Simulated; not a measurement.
# Magnetic state of NaNdS2 from several starts

A self-consistent run ends on one state, which hangs on the start. Several orders of NaNdS2 are therefore started and their energies compared.

Main program and level: unnamed code; PBE with U = 3.6 eV on Nd f; plane-wave spin-polarised DFT, collinear, default PAW files, self-consistent single point.

In doubt: a part-filled 4f shell, where there is one, can sit in one of many states (steps 2, 3), so energies may not be the lowest and differences between runs may mislead; derivatives with an open 4f shell can jump between states (in some of the runs), which bears on exchange couplings and what follows from them.

### 1. The structure

It takes space group R-3m (No. 166, trigonal). Conventional cell: a = 4.122 Å, b = 4.122 Å, c = 19.847 Å, α = 90.00°, β = 90.00°, γ = 120.00°. Nearest to Na lie 6 S at 2.95 Å. Nearest to Nd lie 6 S at 2.85 Å. Nearest to S lie 3 Nd at 2.85 Å and 3 Na at 2.95 Å. Farther neighbours and most contacts between anions are not listed.

### 2. Run 1 (ferro +)

The first start has every moment pointing the same way.

The input, input.yaml:

```yaml
crystal:
  lattice:
    - [2.0609945382, 1.1899157514, 6.61564227]
    - [-2.0609945382, 1.1899157514, 6.61564227]
    - [0.0, -2.3798315028, 6.61564227]
  atoms:
    - { symbol: Na, position: [0.5, 0.5, 0.5] }
    - { symbol: Nd, position: [0.0, 0.0, 0.0], spin: 3.0 }
    - { symbol: S, position: [0.74537095, 0.74537095, 0.74537095] }
    - { symbol: S, position: [0.25462905, 0.25462905, 0.25462905] }
magnetization:
  spin_polarized: true
kpoints:
  mp_grid: { grid: [8, 8, 8] }
hamiltonian:
  xc: pbe
  hubbard: { sites: [{ species: Nd, l: f, u_eff: 3.6 }] }
scf:
  occupations: { method: fermi_dirac, width: 0.1 }
checkpoint:
  write: ground.run
  compress: false
  write_wavefunctions: false
  write_every: 100000
output:
  write_density: true
  write_potential: true
  elf: true
  volumetric_format: npy
```

The run is started by

```console
$ dft run input.yaml --threads 2 --pin off --max-ram 5120MiB --backend cpu --events-out ev --progress --plain --runs-dir out
```

Numbers of over 12 decimals in the logs are rounded to 6 here.

The log of the run:

```text
basis.fft_grid_basis auto: the FFT boxes are laid along the combinations [[1, -1, 0], [0, 1, 0], [0, -1, 1]] of the cell's own vectors, 4.122, 7.031 and 4.122 Å long. The dense box has 30×48×30 points. Along the cell's own vectors, as sized, it would have 48×48×48, 2.56 times as many. Of the 12 symmetry operations that the crystal satisfies within crystal.symmetry.tolerance (time reversal apart; of a slab, those that [...]
Na: projections on atomic orbitals take those of the free atom [He] 2s2 2p6 3s1, of charge +0.00 (hamiltonian.pseudopotentials.projection_atoms); the dataset's partial waves leave at most 1.8e-8 of an orbital's norm unspanned inside its sphere
Nd: projections on atomic orbitals take those of the free atom [Kr 4d10] 4f4 5s2 5p6 5d0 6s2, of charge +0.00 (hamiltonian.pseudopotentials.projection_atoms); the dataset's partial waves leave at most 1.1e-3 of an orbital's norm unspanned inside its sphere
S: projections on atomic orbitals take those of the free atom [Ne] 3s2 3p4, of charge +0.00 (hamiltonian.pseudopotentials.projection_atoms); the dataset's partial waves leave at most 1.6e-7 of an orbital's norm unspanned inside its sphere
band count auto-derived: 26 (N_el = 35.0; filled up to band 18; 23 by the electrons, moments and atoms)
Engine: dft, aarch64-unknown-linux-gnu
Pseudopotentials: kind: paw
Pseudopotential: Na, paw, valence charge 9, recommended cutoff 420 eV (normal), Na.paw
Pseudopotential: Nd, paw, valence charge 14, recommended cutoff 420 eV (normal), Nd.paw
Pseudopotential: S, paw, valence charge 6, recommended cutoff 420 eV (normal), S.paw
Functional definition: PBE
  parameter kappa = 0.804
  parameter beta = 0.066725
  exchange = pbe_x(kappa = kappa, mu = beta*pi^2/3)
  correlation = pbe_c(beta = beta)
Crystal: 4 atoms, lattice volume = 97.346 Å³
Basis set: ecut = 420 eV, 1889 PW (Γ), FFT grids on a1−a2, a2, −a2+a3
Bands: 31, of which v1, the nominal top of the filled ones, is band 18 counted from 1 (17 counted from 0)
Symmetry: 12 space group operations
Space group: R-3m (ITA 166), of the structure as read, at distance tolerance 4.6e-5 Å
Magnetic group: BNS 166.97 (UNI 1327), of the structure as read, at distance tolerance 4.6e-5 Å
k-points: 65 of 512
Non-local potential: Na, projectors of the file, l = 0: 3, l = 1: 2, l = 2: 1
Non-local potential: Nd, projectors of the file, l = 0: 3, l = 1: 2, l = 2: 2, l = 3: 3
Non-local potential: S, projectors of the file, l = 0: 2, l = 1: 2, l = 2: 2
PAW form: soft (Blöchl's): semilocal exchange-correlation on the pseudo side does not see the compensation charge
PAW one-centre angular grid: Na, 110 points (default); XC on 64 Gauss nodes
PAW one-centre angular grid: Nd, 590 points (default); XC on 64 Gauss nodes
PAW one-centre angular grid: S, 110 points (default); XC on 64 Gauss nodes
Initial density: superposition of atomic densities (chi_scale 0.1, normalization cell, long waves kept (reshape's long-wave potential 0.01 eV rms))
Initial wavefunctions: pseudopotential atomic-orbital guess
Functional: x = pbe(κ = 0.804, μ = 0.219515), c = pbe(β = 0.066725)
SCF iter   1: F=—  HF=-10627.917703 eV  |F-HF|=—  |Δ(HF+E_count)|=         —  Δρ=3.40e-2 (↑3.18e-2 ↓3.40e-2)  dr2=2.04e0  dr2_m=7.09e-1  M=3.000 μB ∫|m|=3.057 μB  β_m=0.30  ethr=3.10e-3  ⟨swp⟩=5.4  Hψ=18382  notcnv=0  defer=36
preconditioner: auto → Resta (q_TF=auto, 2.301 Å⁻¹)  ε∞=5.0  [insulator: Δε(μ)=1.583 eV  Ē_g=8.230 eV  σ=0.100 eV  W_gap=1.00  n_scr=22 (ndim 8)  ℏωp=16.4 eV  f_vac=0.000  D(μ)=0.00/eV (n_scr^D=0)  ε∞_Penn≈5.0]
spin=Collinear: Resta preconditioning applied to the charge; magnetization (m = ρ↑ − ρ↓) channel mixes plain (no charge-response kernel on spin).
SCF iter   2: F=—  HF=-10627.874540 eV  |F-HF|=—  |Δ(HF+E_count)|=   4.32e-2  Δρ=2.36e-2 (↑2.14e-2 ↓2.36e-2)  dr2=7.19e-1  dr2_m=3.49e-1  M=3.000 μB ∫|m|=3.055 μB  β_m=0.56  ethr=3.10e-3  ⟨swp⟩=2.3  Hψ=6244  notcnv=0
SCF iter   3: F=—  HF=-10628.047381 eV  |F-HF|=—  |Δ(HF+E_count)|=   1.73e-1  Δρ=4.83e-3 (↑4.42e-3 ↓4.83e-3)  dr2=3.93e-2  dr2_m=1.17e-2  M=3.000 μB ∫|m|=3.073 μB  β_m=0.65  ethr=2.05e-3  ⟨swp⟩=3.0  Hψ=8554  notcnv=0
SCF iter   4: F=—  HF=-10628.080506 eV  |F-HF|=—  |Δ(HF+E_count)|=   3.31e-2  Δρ=1.31e-3 (↑1.31e-3 ↓1.19e-3)  dr2=4.56e-3  dr2_m=5.69e-4  M=3.000 μB ∫|m|=3.121 μB  β_m=0.82  ethr=1.12e-4  ⟨swp⟩=2.7  Hψ=7472  notcnv=0
SCF iter   5: F=—  HF=-10628.087410 eV  |F-HF|=—  |Δ(HF+E_count)|=   6.90e-3  Δρ=3.96e-4 (↑3.96e-4 ↓3.82e-4)  dr2=5.89e-4  dr2_m=2.60e-5  M=3.000 μB ∫|m|=3.148 μB  β_m=0.88  ethr=1.30e-5  ⟨swp⟩=2.5  Hψ=5939  notcnv=0
SCF iter   6: F=—  HF=-10628.087852 eV  |F-HF|=—  |Δ(HF+E_count)|=   4.42e-4  Δρ=1.83e-4 (↑1.17e-4 ↓1.83e-4)  dr2=4.41e-5  dr2_m=9.95e-6  M=3.000 μB ∫|m|=3.152 μB  β_m=0.94  ethr=1.68e-6  ⟨swp⟩=2.2  Hψ=6606  notcnv=0
Symmetry: 6 space group operations
k-points: 90 of 512
Initial density: handed on by an earlier stage of this run
SCF iter   1: F=—  HF=-10628.137891 eV  |F-HF|=—  |Δ(HF+E_count)|=         —  Δρ=1.94e-2 (↑1.94e-2 ↓2.89e-4)  dr2=4.79e-2  dr2_m=8.42e-2  M=3.000 μB ∫|m|=3.188 μB  ethr=2.86e-6  ⟨swp⟩=7.9  Hψ=31313  notcnv=0  defer=145
iteration 1: the SCF starts in the orbital order of the open f shells that the search before it chose, by its bands or by converging an SCF in each of two, with that order's moments; no other order was found more than 0.2 meV higher (one found slightly lower counts as degenerate)
preconditioner: auto → Resta (q_TF=auto, 2.301 Å⁻¹)  ε∞=3.7  [insulator: Δε(μ)=1.724 eV  Ē_g=11.368 eV  σ=0.100 eV  W_gap=0.97  n_scr=22 (ndim 8)  ℏωp=18.8 eV  f_vac=0.001  D(μ)=0.01/eV (n_scr^D=0)  ε∞_Penn≈3.7]
spin=Collinear: Resta preconditioning applied to the charge; magnetization (m = ρ↑ − ρ↓) channel mixes plain (no charge-response kernel on spin).
SCF iter   2: F=—  HF=-10628.151086 eV  |F-HF|=—  |Δ(HF+E_count)|=   1.32e-2  Δρ=1.72e-3 (↑1.72e-3 ↓1.31e-3)  dr2=2.81e-2  dr2_m=1.65e-4  M=3.000 μB ∫|m|=3.175 μB  β_m=0.30  ethr=2.86e-6  ⟨swp⟩=3.1  Hψ=16548  notcnv=0
SCF iter   3: F=—  HF=-10628.144943 eV  |F-HF|=—  |Δ(HF+E_count)|=   6.14e-3  Δρ=7.47e-4 (↑7.47e-4 ↓6.56e-4)  dr2=6.52e-3  dr2_m=5.25e-5  M=3.000 μB ∫|m|=3.179 μB  β_m=0.42  ethr=2.86e-6  ⟨swp⟩=2.0  Hψ=9690  notcnv=0
SCF iter   4: F=—  HF=-10628.143379 eV  |F-HF|=—  |Δ(HF+E_count)|=   1.56e-3  Δρ=1.86e-4 (↑1.81e-4 ↓1.86e-4)  dr2=1.27e-4  dr2_m=1.47e-5  M=3.000 μB ∫|m|=3.182 μB  β_m=0.61  ethr=2.86e-6  ⟨swp⟩=2.0  Hψ=8462  notcnv=0
SCF iter   5: F=—  HF=-10628.143341 eV  |F-HF|=—  |Δ(HF+E_count)|=         —  Δρ=6.00e-5 (↑6.00e-5 ↓3.47e-5)  dr2=5.44e-6  dr2_m=9.23e-7  M=3.000 μB ∫|m|=3.183 μB  β_m=0.61  ethr=3.63e-7  ⟨swp⟩=2.4  Hψ=7853  notcnv=0
Mixer restart at iter 5: flushing history
SCF iter   6: F=—  HF=-10628.143342 eV  |F-HF|=—  |Δ(HF+E_count)|=   1.05e-6  Δρ=4.18e-5 (↑4.18e-5 ↓1.80e-5)  dr2=2.01e-6  dr2_m=3.64e-7  M=3.000 μB ∫|m|=3.183 μB  β_m=0.65  ethr=1.56e-8  ⟨swp⟩=2.3  Hψ=8240  notcnv=0
SCF iter   7: F=—  HF=-10628.143343 eV  |F-HF|=—  |Δ(HF+E_count)|=   1.43e-6  Δρ=2.78e-5 (↑2.78e-5 ↓6.69e-6)  dr2=5.29e-7  dr2_m=1.45e-7  M=3.000 μB ∫|m|=3.183 μB  β_m=0.63  ethr=5.73e-9  ⟨swp⟩=2.0  Hψ=8528  notcnv=0
SCF iter   8: F=-10628.143344 eV  HF=-10628.143344 eV  |F-HF|=2.99e-8  |Δ(HF+E_count)|=   9.97e-7  Δρ=4.76e-6 (↑4.76e-6 ↓3.05e-6)  dr2=4.48e-8  dr2_m=4.24e-9  M=3.000 μB ∫|m|=3.183 μB  ethr=2.86e-10  ⟨swp⟩=3.0  Hψ=21013  notcnv=0
SCF 1 converged in 8 iterations: F = -10628.143344 eV  dr2 = 4.48e-8
  greatest PAW one-centre occupation: 0.999 electrons in one spin orbital (limit 2), on the Na atom at site 0 (counted from 0), in its partial waves of l = 0
SCF converged after 14 iterations (6 of them in the search for the orbital order of the open f shells)
Magnetization: 3.0000 μB (19.0000 up, 16.0000 down)
Absolute magnetization: 3.1832 μB (∫|ρ↑−ρ↓|, with the PAW one-centre terms)
Spin contamination: 0.0114 ħ² per cell (⟨S²⟩ above its minimum at these occupations)
Per-site moments (μB) at R_I (Å): [(-0.00228939, 1.217494), (2.995962, 1.174254), (-0.036843, 1.174254), (-0.036843, 1.174254)]
Free energy (F): -10628.143344 eV
Harris-Foulkes:  -10628.143344 eV  (|F-HF|=2.99e-8)
Internal energy: -10628.143288 eV  (E = F + TS)
E sigma→0 (E₀):  -10628.143316 eV
Entropy (-TS):   -0.000056 eV (-0.014 meV/atom)
Fermi energy:    6.785826 eV
--- Per-component energies (eV) ---
  E_band       = -267.107327
  E_kinetic    = 698.713753
  E_local      = -2391.910930  (includes V_loc(G=0)·N_el)
  E_nonlocal   = 211.972682
  E_hartree    = 881.687471
  E_xc         = -461.964126
  E_vxc        = -472.694675  (∫ρ·V_xc dr)
  E_hubbard    = 0.404886  (on-site DFT+U / exact-exchange correction)
  E_vhub       = -4.936924  (the Hubbard potential's part of the band-sum identity)
  E_paw        = -7262.826091  (= ΣΔE_a)
  E_vpaw       = -71.624617  (= ΣTr[D̂ρ^β])
  E_aug_tail   = -0.000036  (compensation charges beyond the density's cutoff)
  E_ewald      = -2304.220898
  E_smearing   = -0.000056  (= −TS)
  E_closure    = 0.000000  (closes the sum)
  Σ components = -10628.143344   (vs F -10628.143344, Δ=0.00e0)
--- Band table (eV; the first three rows and the last of 180) ---
  k-point 0 ↑: bands = [... 14 lower, 4.3744, 4.3744, 5.7701, 5.8517, 5.8517, 8.2186, 8.2286, 8.2286, ... 9 higher]
  k-point 1 ↑: bands = [... 14 lower, 4.2791, 4.4650, 5.3654, 5.7315, 5.8054, 8.0894, 8.1483, 8.1725, ... 9 higher]
  k-point 2 ↑: bands = [... 14 lower, 4.2850, 4.4703, 4.5719, 5.5560, 5.6712, 7.9633, 8.0297, 8.0895, ... 9 higher]
  k-point 89 ↓: bands = [... 14 lower, 5.7252, 5.7252, 9.3203, 9.4938, 9.5166, 9.5166, 9.8114, 9.8114, ... 9 higher]
Occupation matrices written to <dir>
```

The job ended after 41 s (2 threads of Arm Neoverse V1, shared host; peak memory 0.67 GiB).

Reading the cycles: dr2 is the Hartree energy of the density residual (eV), the measure of convergence; HF is the Harris–Foulkes estimate of the energy, which meets the free energy F at convergence.

Site moment by atom:

| atom | site moment (μB) |
| --- | --- |
| Na1 | 0.00 |
| Nd2 | 3.00 |
| S3 | -0.04 |
| S4 | -0.04 |

The run ends ferromagnetic, with moments up to 3.00 μB.

Spin density in the ac plane of the conventional cell at fractional y = 0.333, with atoms of Na and Nd and S within 0.2 Å of it.

Ten even steps from '_' (0.0 e/Å³) to '@' (3.0 e/Å³), each cell a mean:
```
____________________________
____________________________
____________________________
____________________________
____________________________
____________________________
____________________________
____________________________
____________________________
____________________________
____________________________
____________________________
____________________________
____________________________
____________________________
______________..**@@##::____
______________..==**==..____
____________________________
____________________________
____________________________
____________________________
____________________________
____________________________
____________________________
```
Columns run along a (4.1 Å), rows up along c (19.8 Å), edges of the conventional cell, whose origin can differ from the input's. Atoms in or near the plane, at fractional coordinates: Na at (0.67, 0.83), Nd at (0.67, 0.33), S at (0.67, 0.08), S at (0.67, 0.59).

Valence density in the ac plane of the conventional cell at fractional y = 0.333, with atoms of Na and Nd and S within 0.2 Å of it. It is the smooth field of the valence electrons, not physical close to the nuclei.

Ten steps, logarithmic in the rise over the least value, from '0' (0 e/Å³) to '9' (10 e/Å³), each cell a mean:
```
22222100000001
22222100000001
11211100010001
00000015899620
00000014798510
12221100000001
22222100000001
12222100000001
12221123333321
10001245444542
10001234444432
00000001111100
00000000000000
12221100000001
22222112343321
11111246777753
11111246777652
22222112222211
11211100000001
00000000000000
00000012222210
10001234444432
11011234444442
12221112232221
```
Columns run along a (4.1 Å), rows up along c (19.8 Å), edges of the conventional cell, whose origin can differ from the input's. Atoms in or near the plane, at fractional coordinates: Na at (0.67, 0.83), Nd at (0.67, 0.33), S at (0.67, 0.08), S at (0.67, 0.59).

ELF in the ac plane of the conventional cell at fractional y = 0.333, with atoms of Na and Nd and S within 0.2 Å of it. It is the smooth field of the valence electrons, not physical close to the nuclei.

Ten even steps from '0' (0.01) to '9' (0.84), each cell a mean:
```
12221100111001
67776531000124
67876420010013
01221014555510
23332003545410
78887520000024
55665421000123
12222101222100
11111257888752
41014799635898
51014799878998
00000135676542
11111100000001
78887531000025
57876322444322
12221379867983
23331269878863
68887422222113
67776520000024
00000000010000
10000257888753
51015899757998
41013799756997
12221136787642
```
Columns run along a (4.1 Å), rows up along c (19.8 Å), edges of the conventional cell, whose origin can differ from the input's. Atoms in or near the plane, at fractional coordinates: Na at (0.67, 0.83), Nd at (0.67, 0.33), S at (0.67, 0.08), S at (0.67, 0.59).

### 3. Start 2: antiferro q=(0,0,1/2) +−

Wavevectors q are in fractions of the reciprocal vectors of the first cell as typed.

Opposed moments come next; the k mesh has the same density, so that energies compare.

This order needs a doubled cell of 8 atoms.

input.yaml, the sections that differ from step 2:

```yaml
crystal:
  lattice:
    - [2.0609945382, 1.1899157514, 6.61564227]
    - [-2.0609945382, 1.1899157514, 6.61564227]
    - [0.0, -4.7596630056, 13.23128454]
  atoms:
    - { symbol: Na, position: [0.5, 0.5, 0.25] }
    - { symbol: Na, position: [0.5, 0.5, 0.75] }
    - { symbol: Nd, position: [0.0, 0.0, 0.0], spin: 3.0 }
    - { symbol: Nd, position: [0.0, 0.0, 0.5], spin: -3.0 }
    - { symbol: S, position: [0.74537095, 0.74537095, 0.372685475] }
    - { symbol: S, position: [0.74537095, 0.74537095, 0.872685475] }
    - { symbol: S, position: [0.25462905, 0.25462905, 0.127314525] }
    - { symbol: S, position: [0.25462905, 0.25462905, 0.627314525] }
kpoints:
  mp_grid: { grid: [8, 8, 4] }
# magnetization, hamiltonian, scf, checkpoint: as in step 2
# output: removed
```

The log of the run:

```text
[...]
Crystal: 8 atoms, lattice volume = 194.691 Å³
Basis set: ecut = 420 eV, 3791 PW (Γ), FFT grids on a1−a2, a2, −a1−a2+a3
Bands: 58, of which v1, the nominal top of the filled ones, is band 35 counted from 1 (34 counted from 0)
Symmetry: 4 space group operations
[...]
k-points: 78 of 256
[...]
Starting magnetic order: antiferromagnet; a translation exchanges its spin sublattices: spin-degenerate at every k-point
[...]
SCF iter   1: F=—  HF=-21255.807972 eV  |F-HF|=—  |Δ(HF+E_count)|=         —  Δρ=3.28e-2 (↑3.28e-2 ↓3.28e-2)  dr2=4.05e0  dr2_m=1.41e0  M=-0.000 μB ∫|m|=6.082 μB  β_m=0.30  ethr=3.10e-3  ⟨swp⟩=5.3  Hψ=35218  notcnv=0  defer=833
[...]
SCF iter   6: F=—  HF=-21256.175056 eV  |F-HF|=—  |Δ(HF+E_count)|=   3.14e-3  Δρ=2.42e-4 (↑2.41e-4 ↓2.42e-4)  dr2=6.21e-4  dr2_m=1.19e-5  M=-0.000 μB ∫|m|=6.221 μB  β_m=0.92  ethr=1.41e-6  ⟨swp⟩=2.1  Hψ=15139  notcnv=0
Symmetry: 2 space group operations
k-points: 132 of 256
[...]
SCF iter   1: F=—  HF=-21256.275706 eV  |F-HF|=—  |Δ(HF+E_count)|=         —  Δρ=1.38e-2 (↑1.38e-2 ↓1.38e-2)  dr2=1.01e-1  dr2_m=1.70e-1  M=-0.000 μB ∫|m|=6.290 μB  ethr=1.43e-6  ⟨swp⟩=7.9  Hψ=73672  notcnv=0  defer=2688
[...]
SCF iter  11: F=-21256.286334 eV  HF=-21256.286333 eV  |F-HF|=5.10e-8  |Δ(HF+E_count)|=   1.99e-6  Δρ=3.21e-6 (↑3.21e-6 ↓3.21e-6)  dr2=4.15e-8  dr2_m=4.19e-9  M=-0.000 μB ∫|m|=6.285 μB  ethr=1.43e-10  ⟨swp⟩=6.7  Hψ=61692  notcnv=0
SCF 1 converged in 11 iterations: F = -21256.286334 eV  dr2 = 4.15e-8
[...]
SCF converged after 17 iterations (6 of them in the search for the orbital order of the open f shells)
Magnetization: -0.0000 μB (35.0000 up, 35.0000 down)
Absolute magnetization: 6.2846 μB (∫|ρ↑−ρ↓|, with the PAW one-centre terms)
[...]
Per-site moments (μB) at R_I (Å): [(7.358135473492468e-10, 1.217494), (7.3581365329204e-10, 1.217494), (2.996830, 1.174254), (-2.996830, 1.174254), (0.011995, 1.174254), (-0.011995, 1.174254), (-0.011995, 1.174254), (0.011995, 1.174254)]
Free energy (F): -21256.286334 eV
[...]
Internal energy: -21256.286228 eV  (E = F + TS)
E sigma→0 (E₀):  -21256.286281 eV
Entropy (-TS):   -0.000106 eV (-0.013 meV/atom)
Fermi energy:    6.792644 eV
[...]
--- Band table (eV; the first three rows and the last of 264) ---
  k-point 0 ↑: bands = [... 31 lower, 5.5884, 5.7977, 5.8470, 5.8515, 8.0438, 8.0812, 8.1338, 8.3073, ... 19 higher]
  k-point 1 ↑: bands = [... 31 lower, 5.3539, 5.5628, 5.7345, 5.8258, 8.0044, 8.0548, 8.1119, 8.3033, ... 19 higher]
  k-point 2 ↑: bands = [... 31 lower, 5.5433, 5.5578, 5.6546, 5.6689, 7.9708, 8.0346, 8.0970, 8.3011, ... 19 higher]
  k-point 131 ↓: bands = [... 31 lower, 5.4182, 5.4581, 5.5686, 5.5979, 7.9560, 8.0460, 8.0896, 8.2941, ... 19 higher]
Occupation matrices written to <dir>
```

The job ended after 4.8 min (2 threads; peak memory 2.2 GiB; 9.5 min of CPU time).

Site moment by atom:

| atom | site moment (μB) |
| --- | --- |
| Na1 | 0.00 |
| Na2 | 0.00 |
| Nd3 | 3.00 |
| Nd4 | -3.00 |
| S5 | 0.01 |
| S6 | -0.01 |
| S7 | -0.01 |
| S8 | 0.01 |

The run ends antiferromagnetic, with moments up to 3.00 μB.

### 4. The states side by side

Lowest of the starts tried; no proof of the ground state. Ranking, by row:

```csv
typed order,final state,order kept,energy over the lowest (meV an atom),energy (meV a magnetic atom),largest moment (μB),net moment (μB a cell),atoms
ferro +,ferromagnetic,yes,0,0,2.996,3,4
"antiferro q=(0,0,1/2) +-",antiferromagnetic,yes,0.044,0.178,2.997,0,8
```

### 5. Outcome

| Item | Value |
| --- | --- |
| lowest state found | ferromagnetic (typed ferro +) |
| largest site moment in that state | 3.00 μB |
| net moment a cell in that state | 3 μB |
| next state | antiferromagnetic, 0.178 meV a magnetic atom higher |

**Reading.** Of the runs that finished, the ferromagnetic state from the start «ferro +» lies lowest, with moments up to 3.00 μB, 0.18 meV a magnetic atom below the next, an antiferromagnetic state. The two lowest states lie so close that the mesh, the functional or spin–orbit coupling could swap them. The moments on Nd change by no more than 1 % between the orders, so they keep their size. A coupling run on the lowest state with moments reads a negative rotation (-0.086 meV a cell at q = (0.38, -0.50, -0.50) of its cell, a point of a coarse mesh), so another order, collinear or not, may lie lower; for orders in the ranking the self-consistent energies outweigh this reading.

What this leaves open: Only 2 distinct end states were reached, which is no proof of the ground state: further patterns and wavevectors are not in the ranking. The cell is a computed entry of a database, at its computed volume; whether it is the phase that this substance takes at low temperature was not checked, so the results belong to this structure alone. Open f shells have many stationary orbital fillings and no spin–orbit coupling acts here, so the state need not be the lowest and spin-only moments miss the orbital part.

[Logs and program files are shortened in this print: banners, set-up blocks, solver, clock and traceback lines can be left out without a mark of their own.]

[Logs are printed without paths, hosts, clocks, repeated set-up lines and the standing remarks that a program may print on its own settings, such as how far it seeks lower states.]

[Hosts, paths, dates, database ids (printed as entryN), source tags and the programs' standing remarks are cut or masked in the printed files.]

[Where a cell is said to come from a database of computed structures, the database is the Materials Project.]
